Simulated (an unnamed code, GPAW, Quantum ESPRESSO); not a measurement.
# Angle-resolved view of monolayer MgWCl4O, part 2 of 7

Aim: the bands that angle-resolved photoemission would see on monolayer MgWCl4O, and the vacuum level. Spin–orbit coupling is left out of the bands unless a step names it.

unnamed code, Quantum ESPRESSO 7.5 and GPAW 26.7.0; DFT, LDA, plane-wave PAW, default files, scalar-relativistic (the session's first sound run).

So far. Step 2 (The crystal that the slab is cut from): At the Fermi level the DOS is 10.48 states/eV a cell, and on the broadened curves W 5d holds 74 % of the total there.

## Step 3: Relaxing the atoms

System of this step: MgWCl4O. The cell holds 7 atoms: 4 Cl, 1 Mg, 1 O and 1 W. Its edges and angles: a = 3.946 Å, b = 6.921 Å, c = 19.031 Å, α = 90.0°, β = 90.0°, γ = 73.5°. It derives from MgWCl4O. How the cell was made: sheets cut from a layered crystal; 1 sheet. Regions: L1, 1 atom (1 Cl); L2, 1 atom (1 Cl); L3, 3 atoms (1 W, 1 O and 1 Mg); in, 1 atom (1 Cl); rest, 1 atom (1 Cl). Vacuum lies along c.

Levels and vacuum steps follow bond lengths, so the atoms are relaxed first. A dipole correction cancels the field between unlike faces. A dispersion term is on. Its parameters are those fitted for PBE, a rough choice beside LDA, which binds strongly by itself.

input.yaml reads:

```yaml
crystal:
  lattice:
    - [3.945919977, 0.0, 0.0]
    - [1.967121974, 6.635268945, 0.0]
    - [0.0, 0.0, 19.0311815025]
  atoms:
    - { symbol: Cl, position: [0.301069428, 0.259640455, 0.605909912] }
    - { symbol: Cl, position: [0.572362957, 0.717886819, 0.574360708] }
    - { symbol: Mg, position: [0.741358172, 0.383431207, 0.525471747] }
    - { symbol: O, position: [0.894251895, 0.076575402, 0.506484747] }
    - { symbol: W, position: [0.422644093, 0.019401461, 0.497886993] }
    - { symbol: Cl, position: [0.249485764, 0.368285662, 0.438302211] }
    - { symbol: Cl, position: [0.515616339, 0.834758845, 0.394090088] }
kpoints:
  mp_grid: { grid: [6, 4, 1] }
scf:
  occupations: { method: fermi_dirac, width: 0.02 }
  n_extra_bands: 8
hamiltonian:
  xc: lda
  pseudopotentials: { kind: paw }
  dispersion: d3bj
output:
  forces: true
  write_potential: true
  volumetric_format: []
efield:
  axis: 3
  dipole_correction: true
relax:
  f_tol: 0.03
  max_steps: 45
```

Launch:

```
$ dft run input.yaml --threads 4 --pin off --max-ram 12288MiB --backend cpu --events-out ev --progress --plain --runs-dir out
```

Numbers of over 12 decimals in the logs are rounded to 6 here.

What it wrote:

```text
Warning: the engine holds no damping parameters fitted to this dispersion correction and functional, so the run takes those fitted to pbe (hamiltonian.dispersion, under Limitations)
[...]
Crystal: 7 atoms, lattice volume = 498.279 Å³
Basis set: ecut = 420 eV, 9767 PW (Γ)
Bands: 37, of which v1, the nominal top of the filled ones, is band 29 counted from 1 (28 counted from 0)
Symmetry: 1 space group operations
[...]
k-points: 14 of 24 (time reversal used)
[...]
SCF iter   1: F=—  HF=-16770.112423 eV  |F-HF|=—  |Δ(HF+E_count)|=         —  Δρ=6.94e-3  dr2=1.80e-1  ethr=1.77e-3  p=-0.012 e·Å  D=-4.36e-3 V/Å  ΔV_dip=0.08 eV  dr2_dipole=2.51e-3  V_vac-E_F(+/−)=5.36/5.28 eV  ⟨swp⟩=10.8  Hψ=2885  notcnv=0  defer=2
efield: sawtooth ramp at fractional position 0.9500 (placed from the atoms, in the widest stretch of the axis that holds none; the zero of the levels goes with the place), width 0.1000; the density the first Hamiltonian is built on has a dipole p = -0.012 e·Å; the dipole correction subtracts the counter field D = -4.36e-3 V/Å, which shifts the + side's vacuum level by +0.08 eV against the − side's; the planar-averaged density in the ramp window peaks in size at 2.0e-5 e/Å³
[...]
SCF iter   2: F=—  HF=-16770.083011 eV  |F-HF|=—  |Δ(HF+E_count)|=   2.94e-2  Δρ=5.76e-3  dr2=1.15e-1  ethr=3.10e-4  p=0.009 e·Å  D=3.09e-3 V/Å  ΔV_dip=-0.06 eV  dr2_dipole=7.61e-6  V_vac-E_F(+/−)=5.37/5.43 eV  ⟨swp⟩=3.2  Hψ=1130  notcnv=0  defer=37
[...]
SCF iter   8: F=-16770.064060 eV  HF=-16770.064060 eV  |F-HF|=5.63e-7  |Δ(HF+E_count)|=   6.90e-6  Δρ=4.47e-5  dr2=8.81e-6  ethr=3.88e-8  p=0.020 e·Å  D=7.40e-3 V/Å  ΔV_dip=-0.14 eV  dr2_dipole=3.07e-7  V_vac-E_F(+/−)=5.32/5.46 eV  ⟨swp⟩=12.3  Hψ=4991  notcnv=0
SCF 1 converged in 8 iterations: F = -16770.064060 eV  dr2 = 8.81e-6
  Residual-converged pass: ⟨swp⟩=1.1  Hψ=575  notcnv=0  max |occ|·‖R‖ = 6.8e-9 eV (tolerance 1.0e-8 eV)  dr2=8.81e-6  dr2_onsite=2.79e-7  max |Δocc| = 2.6e-11
[...]
relax step   1: F+E_penalty+E_count = -16770.06406030 eV  Δ(F+E_penalty+E_count) = +0.000e0 eV  max|allowed force component| = 1.367e0 eV/Å  Δτ_max = 0.0000 Å  (8 SCF iters, dr2 threshold 2.25e-5 eV, accepted)
[...]
iter 1 solved again at ethr=8.34e-4 eV; its pass at ethr=3.10e-3 eV (dr2=4.84e-1 eV) is discarded
SCF iter   1: F=—  HF=-16770.520825 eV  |F-HF|=—  |Δ(HF+E_count)|=         —  Δρ=8.47e-3  dr2=5.27e-1  ethr=8.34e-4  p=0.020 e·Å  D=7.40e-3 V/Å  ΔV_dip=-0.14 eV  dr2_dipole=7.85e-4  V_vac-E_F(+/−)=5.39/5.53 eV  ⟨swp⟩=1.6  Hψ=1998  notcnv=0  defer=30
efield: sawtooth ramp at fractional position 0.9500 (handed on by an earlier solve), width 0.1000; the density the first Hamiltonian is built on has a dipole p = 0.020 e·Å; the dipole correction subtracts the counter field D = 7.40e-3 V/Å, which shifts the + side's vacuum level by -0.14 eV against the − side's; the planar-averaged density in the ramp window peaks in size at 4.7e-7 e/Å³
eigensolver tolerance schedule calibrated: the retry pair's looser diagonalisation under-reported the residual by θ = 0.08 (0.15/decade); ethr = c·dr2/N_el runs at the constant in force after the calibration composes with the one it found (an armed cap, an earlier calibration), c = 4.7e-2
[...]
SCF iter   2: F=—  HF=-16770.472359 eV  |F-HF|=—  |Δ(HF+E_count)|=   4.85e-2  Δρ=9.16e-3  dr2=2.53e-1  ethr=4.28e-4  p=0.033 e·Å  D=1.20e-2 V/Å  ΔV_dip=-0.23 eV  dr2_dipole=2.22e-5  V_vac-E_F(+/−)=5.13/5.36 eV  ⟨swp⟩=3.1  Hψ=881  notcnv=0  defer=30
[...]
SCF iter  11: F=-16770.407095 eV  HF=-16770.407165 eV  |F-HF|=6.93e-5  |Δ(HF+E_count)|=   1.33e-6  Δρ=6.67e-5  dr2=7.28e-5  ethr=8.12e-8  p=0.032 e·Å  D=1.17e-2 V/Å  ΔV_dip=-0.22 eV  dr2_dipole=1.36e-5  V_vac-E_F(+/−)=4.95/5.17 eV  ⟨swp⟩=11.1  Hψ=4813  notcnv=0
SCF 2 converged in 11 iterations: F = -16770.407095 eV  dr2 = 7.28e-5
relax step   2: F+E_penalty+E_count = -16770.40709546 eV  Δ(F+E_penalty+E_count) = -3.430e-1 eV  max|allowed force component| = 3.101e-1 eV/Å  Δτ_max = 0.1962 Å  (11 SCF iters, dr2 threshold 1.00e-4 eV, accepted)
SCF iter   1: F=—  HF=-16770.432219 eV  |F-HF|=—  |Δ(HF+E_count)|=         —  Δρ=1.39e-3  dr2=9.65e-3  ethr=3.71e-4  p=0.032 e·Å  D=1.17e-2 V/Å  ΔV_dip=-0.22 eV  dr2_dipole=3.13e-7  V_vac-E_F(+/−)=4.94/5.16 eV  ⟨swp⟩=3.0  Hψ=1109  notcnv=0  defer=30
[...]
SCF iter  10: F=-16770.429470 eV  HF=-16770.429471 eV  |F-HF|=5.53e-7  |Δ(HF+E_count)|=   2.04e-6  Δρ=1.79e-5  dr2=2.52e-6  ethr=1.04e-8  p=0.029 e·Å  D=1.05e-2 V/Å  ΔV_dip=-0.20 eV  dr2_dipole=3.63e-7  V_vac-E_F(+/−)=5.00/5.19 eV  ⟨swp⟩=12.5  Hψ=4540  notcnv=0
SCF 3 converged in 10 iterations: F = -16770.429470 eV  dr2 = 2.52e-6
relax step   3: F+E_penalty+E_count = -16770.42947007 eV  Δ(F+E_penalty+E_count) = -2.237e-2 eV  max|allowed force component| = 2.706e-1 eV/Å  Δτ_max = 0.0382 Å  (10 SCF iters, dr2 threshold 6.01e-6 eV, accepted)
[...]
relax step   4: F+E_penalty+E_count = -16770.43106489 eV  Δ(F+E_penalty+E_count) = -1.595e-3 eV  max|allowed force component| = 4.403e-1 eV/Å  Δτ_max = 0.0345 Å  (9 SCF iters, dr2 threshold 4.58e-6 eV, accepted)
[...]
relax step   5: F+E_penalty+E_count = -16770.43880285 eV  Δ(F+E_penalty+E_count) = -7.738e-3 eV  max|allowed force component| = 6.027e-2 eV/Å  Δτ_max = 0.0216 Å  (6 SCF iters, dr2 threshold 1.00e-4 eV, accepted)
[...]
relax step   6: F+E_penalty+E_count = -16770.43886162 eV  Δ(F+E_penalty+E_count) = -5.878e-5 eV  max|allowed force component| = 7.174e-2 eV/Å  Δτ_max = 0.0000 Å  (10 SCF iters, accepted)
[...]
relax step   7: F+E_penalty+E_count = -16770.44003382 eV  Δ(F+E_penalty+E_count) = -1.172e-3 eV  max|allowed force component| = 3.425e-2 eV/Å  Δτ_max = 0.0181 Å  (10 SCF iters, accepted)
[...]
relax step   8: F+E_penalty+E_count = -16770.44048395 eV  Δ(F+E_penalty+E_count) = -4.501e-4 eV  max|allowed force component| = 6.672e-2 eV/Å  Δτ_max = 0.0752 Å  (11 SCF iters, accepted)
[...]
relax step   9: F+E_penalty+E_count = -16770.44166657 eV  Δ(F+E_penalty+E_count) = -1.183e-3 eV  max|allowed force component| = 3.597e-2 eV/Å  Δτ_max = 0.0411 Å  (9 SCF iters, dr2 threshold 1.01e-6 eV, accepted)
SCF iter   1: F=—  HF=-16770.442137 eV  |F-HF|=—  |Δ(HF+E_count)|=         —  Δρ=2.85e-4  dr2=2.86e-4  ethr=3.01e-6  p=0.022 e·Å  D=7.97e-3 V/Å  ΔV_dip=-0.15 eV  dr2_dipole=2.90e-6  V_vac-E_F(+/−)=5.05/5.20 eV  ⟨swp⟩=3.2  Hψ=1282  notcnv=0  defer=31
[...]
SCF iter  11: F=-16770.442085 eV  HF=-16770.442085 eV  |F-HF|=6.80e-10  |Δ(HF+E_count)|=   3.31e-8  Δρ=1.67e-6  dr2=3.36e-8  ethr=1.72e-10  p=0.023 e·Å  D=8.39e-3 V/Å  ΔV_dip=-0.16 eV  dr2_dipole=4.43e-9  V_vac-E_F(+/−)=5.04/5.20 eV  ⟨swp⟩=9.3  Hψ=3398  notcnv=0
SCF 10 converged in 11 iterations: F = -16770.442085 eV  dr2 = 3.36e-8
relax step  10: F+E_penalty+E_count = -16770.44208545 eV  Δ(F+E_penalty+E_count) = -4.189e-4 eV  max|allowed force component| = 1.898e-2 eV/Å  Δτ_max = 0.0086 Å  (11 SCF iters, accepted)
NSCF: frozen V_eff on 14 k-points
the band table was solved once a step of the walk had ended and its energy, with any forces and stress, was formed, with the checks that follow a solve (3368 applications of the Hamiltonian). They found nothing against the state; the energy, forces and stress were not computed again (output.eigenvalues in the input reference)
WARN: The output density's exchange-correlation potential varies sharply where the density is thin. Do not read a vacuum level from v_tot or v_xc, or from such a field of the output density. On a cell that repeats whose density bears no net charge and no dipole along the vacuum's axis use v_es (v_loc + v_h of the components); under efield.dipole_correction with no amplitude use v_es + v_field, which holds any externa [...]
SCF converged after 11 iterations
Free energy (F): -16770.442085 eV
[...]
Internal energy: -16770.428397 eV  (E = F + TS)
E sigma→0 (E₀):  -16770.435241 eV
Entropy (-TS):   -0.013689 eV (-1.956 meV/atom)
Fermi energy:    -1.768014 eV
Dipole field:    D = 0.008333 V/Å  (p = 0.022947 e·Å, saw-weighted, corrected)
Work function:   Φ+ = 5.0387 eV   Φ− = 5.1973 eV
Levels:          The Fermi level and band energies are counted from a zero that moves with the ramp; work functions are not
[...]
--- Forces (eV/Å), atoms counted from 1 ---
  atom   1  Cl     0.00292839     0.00322968     0.01071554
  atom   2  Cl    -0.00258786    -0.00324571    -0.00371421
  atom   3  Mg    -0.00320594     0.00077724    -0.00394339
  atom   4  O      0.01898027    -0.00504801    -0.00249577
  atom   5  W     -0.01793550     0.00599682    -0.00103121
  atom   6  Cl     0.00472642     0.00059626    -0.00490461
  atom   7  Cl    -0.00292375    -0.00226619     0.00535811
  max |Σ_I F_I| component: 4.01e-5 eV/Å
--- Band table (eV; the first three rows and the last of 14) ---
  k-point 0: bands = [... 25 lower, -5.3716, -5.2046, -4.9170, -2.1344, -2.0344, -1.6364, 0.6700, 0.9899, ... 4 higher]
  k-point 1: bands = [... 25 lower, -5.3758, -5.1679, -4.9282, -2.1409, -1.8241, -1.6128, 0.6063, 0.9234, ... 4 higher]
  k-point 2: bands = [... 25 lower, -5.2902, -5.1235, -4.9637, -2.1559, -1.6630, -1.5817, 0.4550, 0.9304, ... 4 higher]
  k-point 13: bands = [... 25 lower, -5.3603, -5.2158, -4.8521, -1.7767, -0.5948, -0.1173, 0.8514, 1.9053, ... 4 higher]
--- Relaxed structure (10 steps of the walk, 10 accepted, 0 SCFs on fresh bases) ---
  F+E_penalty+E_count = -16770.44208545 eV   max|allowed force component| = 1.898e-2 eV/Å
  atoms:
    - { symbol: Cl, position: [0.293349, 0.276075, 0.599358] }
    - { symbol: Cl, position: [0.569987, 0.728097, 0.569402] }
    - { symbol: Mg, position: [0.739176, 0.388276, 0.520809] }
    - { symbol: O, position: [0.901919, 0.059530, 0.508251] }
    - { symbol: W, position: [0.419420, 0.028678, 0.501370] }
    - { symbol: Cl, position: [0.256398, 0.352202, 0.437100] }
    - { symbol: Cl, position: [0.516540, 0.827121, 0.406216] }
```

Elapsed: 50 s, on 4 threads of Intel Xeon Platinum 8488C (Sapphire Rapids), shared host; peak memory 0.85 GiB.

Relaxation path:

| step | energy less that of the first step (eV) | largest force component (eV/Å) |
| --- | --- | --- |
| 1 | 0.0000 | 1.3669 |
| 2 | -0.3430 | 0.3101 |
| 3 | -0.3654 | 0.2706 |
| 4 | -0.3670 | 0.4403 |
| 5 | -0.3747 | 0.0603 |
| 6 | -0.3748 | 0.0717 |
| 7 | -0.3760 | 0.0342 |
| 8 | -0.3764 | 0.0667 |
| 9 | -0.3776 | 0.0360 |
| 10 | -0.3780 | 0.0190 |

The atoms that moved most (Å):

| atom | dx | dy | dz | length |
| --- | --- | --- | --- | --- |
| Cl7 | -0.011 | -0.051 | 0.231 | 0.237 |
| Cl1 | 0.002 | 0.109 | -0.125 | 0.166 |
| O4 | -0.003 | -0.113 | 0.034 | 0.118 |
| Cl2 | 0.011 | 0.068 | -0.094 | 0.117 |
| Cl6 | -0.004 | -0.107 | -0.023 | 0.109 |
| Mg3 | 0.001 | 0.032 | -0.089 | 0.094 |
| W5 | 0.006 | 0.062 | 0.066 | 0.091 |

Numbers from this step:

| Quantity | Value |
| --- | --- |
| free energy | -16770.4421 eV |
| energy at zero smearing | -16770.4352 eV |
| smearing term TS | 0.01369 eV |
| Fermi energy | -1.768 eV |
| work function, upper face | 5.038 eV |
| work function, lower face | 5.198 eV |

The relaxation ends 54 meV an atom lower, with a largest force component of 0.019 eV/Å.

## Step 4: Layer-resolved bands, DOS and potential

The main run: bands along the zone's path, the projected DOS and the planar potential.

input.yaml reads:

```yaml
crystal:
  lattice:
    - [3.945919977, 0.0, 0.0]
    - [1.967121974, 6.635268945, 0.0]
    - [0.0, 0.0, 19.0311815025]
  atoms:
    - { symbol: Cl, position: [0.2933486493, 0.2760748988, 0.5993583782] }
    - { symbol: Cl, position: [0.5699871793, 0.7280969322, 0.5694018079] }
    - { symbol: Mg, position: [0.7391756783, 0.3882761988, 0.5208086081] }
    - { symbol: O, position: [0.9019189698, 0.0595304199, 0.5082512675] }
    - { symbol: W, position: [0.4194197624, 0.0286780784, 0.5013704337] }
    - { symbol: Cl, position: [0.2563983403, 0.3522021263, 0.4370999137] }
    - { symbol: Cl, position: [0.5165400687, 0.8271211966, 0.4062159971] }
kpoints:
  mp_grid: { grid: [8, 4, 1] }
scf:
  occupations: { method: fermi_dirac, width: 0.02 }
  n_extra_bands: 12
hamiltonian:
  xc: lda
  pseudopotentials: { kind: paw }
output:
  forces: true
  write_potential: true
  volumetric_format: []
  efg: { contact_densities: true }
  dos:
    projected: true
    de: 0.05
    e_range: [-30, 12]
    method: { smearing: { sigma: 0.12, scheme: gaussian } }
  eigenstates:
    kpoints:
      - [0.5, 0.0, 0.0]
      - [0.45833333, 0.0, 0.0]
      - [0.41666667, 0.0, 0.0]
      - [0.375, 0.0, 0.0]
      - [0.33333333, 0.0, 0.0]
      - [0.29166667, 0.0, 0.0]
      # [... 40 more points ...]
      - [0.4375, -0.4375, 0.0]
      - [0.46875, -0.46875, 0.0]
    e_range: [-8.0, 6.0]
    unfold:
      supercell_matrix: [[1, 0, 0], [0, 1, 0], [0, 0, 1]]
      layers:
        axis: 3
        edges: [0.196035, 0.432063, 0.46741, 0.538164, 0.563982, 0.809539]
efield:
  axis: 3
  dipole_correction: true
```

What it wrote:

```text
[...]
Crystal: 7 atoms, lattice volume = 498.279 Å³
Basis set: ecut = 420 eV, 9767 PW (Γ)
Bands: 41, of which v1, the nominal top of the filled ones, is band 29 counted from 1 (28 counted from 0)
Symmetry: 1 space group operations
[...]
k-points: 18 of 32 (time reversal used)
[...]
SCF iter   1: F=—  HF=-16769.457910 eV  |F-HF|=—  |Δ(HF+E_count)|=         —  Δρ=7.05e-3  dr2=2.06e-1  ethr=1.77e-3  p=-0.008 e·Å  D=-2.81e-3 V/Å  ΔV_dip=0.05 eV  dr2_dipole=9.99e-4  V_vac-E_F(+/−)=5.17/5.12 eV  ⟨swp⟩=10.4  Hψ=4185  notcnv=0  defer=18
[...]
SCF iter  17: F=-16769.397668 eV  HF=-16769.397668 eV  |F-HF|=4.32e-8  |Δ(HF+E_count)|=   1.37e-8  Δρ=2.13e-6  dr2=2.91e-8  ethr=1.72e-10  p=0.022 e·Å  D=7.81e-3 V/Å  ΔV_dip=-0.15 eV  dr2_dipole=4.06e-9  V_vac-E_F(+/−)=5.04/5.19 eV  ⟨swp⟩=25.0  Hψ=6616  notcnv=0
SCF 1 converged in 17 iterations: F = -16769.397668 eV  dr2 = 2.91e-8
[...]
efield: sawtooth ramp at fractional position 0.9528 (kept from the solve that this one continues, or follows in the run), width 0.1000; the density the first Hamiltonian is built on has a dipole p = 0.022 e·Å; the dipole correction subtracts the counter field D = 7.81e-3 V/Å, which shifts the + side's vacuum level by -0.15 eV against the − side's; the planar-averaged density in the ramp window peaks in size at 3.4e-7 e/Å³
[...]
SCF converged after 17 iterations
Free energy (F): -16769.397668 eV
[...]
Internal energy: -16769.383304 eV  (E = F + TS)
E sigma→0 (E₀):  -16769.390486 eV
Entropy (-TS):   -0.014364 eV (-2.052 meV/atom)
Fermi energy:    -1.768636 eV
Dipole field:    D = 0.007868 V/Å  (p = 0.021665 e·Å, saw-weighted, corrected)
Work function:   Φ+ = 5.0416 eV   Φ− = 5.1913 eV
[...]
--- Forces (eV/Å), atoms counted from 1 ---
  atom   1  Cl     0.00229722    -0.01427553     0.06060785
  atom   2  Cl    -0.00157874    -0.03051031     0.06602674
  atom   3  Mg    -0.00645965     0.00550306    -0.00196188
  atom   4  O      0.02431291    -0.05082817     0.03885880
  atom   5  W     -0.02553467     0.07241837    -0.06773244
  atom   6  Cl     0.00747970     0.00267762    -0.05274793
  atom   7  Cl    -0.00052990     0.01501592    -0.04310940
  max |Σ_I F_I| component: 5.83e-5 eV/Å
[...]
atom   1  Cl V_zz =    -6.540445   η = 0.7649   by run symmetry: allowed
            electrostatic potential = -1766.201551 V   contact ρ = 23905.881691 e/Å³
  atom   2  Cl V_zz =   +13.794302   η = 0.4360   by run symmetry: allowed
            electrostatic potential = -1766.499940 V   contact ρ = 23905.140707 e/Å³
  atom   3  Mg V_zz =    -1.199076   η = 0.7927   by run symmetry: allowed
            electrostatic potential = -1090.090878 V   contact ρ = 7713.349799 e/Å³
  atom   4  O  V_zz =    +2.782410   η = 0.7624   by run symmetry: allowed
            electrostatic potential = -610.650744 V   contact ρ = 2125.073451 e/Å³
  atom   5  W  V_zz =    +8.159748   η = 0.1178   by run symmetry: allowed
            electrostatic potential = -14789.832640 V   contact ρ = 8788630.900429 e/Å³
  atom   6  Cl V_zz =    +7.126907   η = 0.9666   by run symmetry: allowed
            electrostatic potential = -1766.030083 V   contact ρ = 23906.133643 e/Å³
  atom   7  Cl V_zz =    -9.313573   η = 0.9367   by run symmetry: allowed
            electrostatic potential = -1766.611768 V   contact ρ = 23907.031739 e/Å³
--- Band table (eV; the first three rows and the last of 18) ---
  k-point 0: bands = [... 25 lower, -5.3678, -5.1849, -4.9170, -2.1001, -2.0289, -1.6391, 0.6763, 1.0102, ... 8 higher]
  k-point 1: bands = [... 25 lower, -5.3722, -5.1553, -4.9267, -2.1057, -1.8199, -1.6164, 0.6191, 0.9300, ... 8 higher]
  k-point 2: bands = [... 25 lower, -5.2830, -5.1153, -4.9616, -2.1204, -1.6597, -1.5855, 0.4693, 0.9312, ... 8 higher]
  k-point 17: bands = [... 25 lower, -5.3610, -5.2125, -4.8515, -1.7735, -0.5968, -0.0823, 0.8610, 1.9084, ... 8 higher]
```

Run time: 38 s. Hardware: 4 threads; peak memory 1.2 GiB.

This step gave:

```yaml
free_energy: -16769.3977 eV
energy_at_zero_smearing: -16769.3905 eV
smearing_term_ts: 0.01436 eV
fermi_energy: -1.769 eV
share_of_occupied_states_in_no_projected_shell: 0.0082 of the occupied states in the window
dos_at_the_fermi_level: 8.295 states/eV/cell
work_function_upper_face: 5.042 eV
work_function_lower_face: 5.191 eV
```

A(k,E), total over k along the path and E. Zero: Fermi level.

Values in eV⁻¹, 12 rows by 16 columns, each cell a mean:
```
1.49 1.47 2.23 2.72 2.80 2.78 2.76 1.38 1.67 2.45 2.77 2.75 2.46 1.81 1.61 1.56
1.65 1.68 1.40 1.06 1.06 1.19 1.47 1.66 1.68 1.24 1.07 1.05 1.30 1.63 1.60 1.64
0.95 0.93 1.37 2.32 2.37 2.09 1.41 0.94 0.95 1.71 2.37 2.26 1.41 0.91 0.91 0.95
1.36 0.58 0.14 0.17 0.20 0.27 0.71 1.20 0.35 0.14 0.19 0.17 0.16 0.27 0.94 1.43
0.91 1.51 1.52 0.92 0.95 1.30 1.31 1.02 1.66 1.30 0.90 0.99 1.63 2.04 1.47 0.86
0.46 0.67 1.11 1.72 1.71 1.37 0.93 0.51 0.75 1.34 1.74 1.66 1.02 0.48 0.36 0.42
0.10 0.11 0.13 0.14 0.14 0.14 0.12 0.10 0.11 0.13 0.14 0.14 0.13 0.11 0.10 0.10
1.20 1.54 1.68 1.41 1.27 1.31 1.32 1.26 1.63 1.65 1.32 1.42 1.66 1.54 1.29 1.17
3.57 3.52 3.97 4.98 5.18 4.95 4.39 3.58 3.56 4.23 5.15 4.90 3.93 3.60 3.41 3.53
3.20 2.98 3.16 3.08 3.01 3.16 3.36 3.15 2.93 3.25 3.00 3.13 3.33 3.03 3.32 3.27
3.16 3.26 2.81 2.64 2.84 2.95 2.98 3.19 3.27 2.57 2.74 2.73 2.91 3.33 3.27 3.17
1.13 1.11 1.54 1.08 0.92 0.83 0.90 1.10 1.25 1.47 0.99 1.02 1.36 1.33 1.03 1.13
```
Columns: k along the path (Å⁻¹) from 0 to 3.20 (not evenly spaced); rows upwards: E (eV) from -7.7 to 5.45.

A(k,E), top over k along the path and E. Zero: Fermi level.

Values in eV⁻¹, 12 rows by 16 columns, each cell a mean:
```
0.38 0.52 0.78 0.76 0.78 0.89 0.92 0.36 0.62 0.80 0.76 0.80 0.88 0.61 0.42 0.40
0.40 0.41 0.33 0.40 0.43 0.44 0.43 0.40 0.40 0.33 0.43 0.38 0.29 0.37 0.38 0.40
0.16 0.16 0.29 0.46 0.46 0.39 0.26 0.16 0.17 0.36 0.46 0.45 0.29 0.17 0.16 0.16
0.06 0.04 0.02 0.04 0.04 0.05 0.07 0.06 0.03 0.03 0.04 0.04 0.03 0.03 0.05 0.06
0.07 0.09 0.11 0.07 0.07 0.11 0.12 0.07 0.10 0.09 0.07 0.08 0.13 0.15 0.11 0.07
0.06 0.08 0.11 0.17 0.18 0.15 0.10 0.06 0.08 0.13 0.18 0.17 0.10 0.06 0.05 0.05
0.02 0.03 0.03 0.03 0.03 0.03 0.03 0.03 0.03 0.03 0.03 0.03 0.03 0.03 0.03 0.02
0.30 0.38 0.42 0.36 0.32 0.36 0.36 0.32 0.41 0.42 0.33 0.37 0.43 0.39 0.33 0.30
1.23 1.25 1.37 1.70 1.78 1.67 1.47 1.24 1.26 1.44 1.77 1.68 1.35 1.26 1.18 1.21
0.96 0.89 0.84 0.60 0.53 0.58 0.76 0.94 0.86 0.80 0.54 0.61 0.84 0.87 0.99 0.98
0.85 0.81 0.65 0.61 0.67 0.72 0.75 0.84 0.78 0.60 0.63 0.65 0.70 0.82 0.86 0.85
0.21 0.20 0.28 0.27 0.24 0.21 0.20 0.20 0.21 0.29 0.26 0.25 0.23 0.21 0.19 0.21
```
Columns: k along the path (Å⁻¹) from 0 to 3.20 (not evenly spaced); rows upwards: E (eV) from -7.7 to 5.45.

(Part 2 of 7 ends here.)

[Logs are printed without paths, hosts, clocks, repeated set-up lines and the standing remarks that a program may print on its own settings, such as how far it seeks lower states.]

[Hosts, paths, dates, database ids (printed as entryN), source tags and the programs' standing remarks are cut or masked in the printed files.]

[Maps of the electrostatic potential energy from the unnamed code leave out the sawtooth potential of an applied field or a dipole correction, so their vacuum need not be flat; work functions include it.]
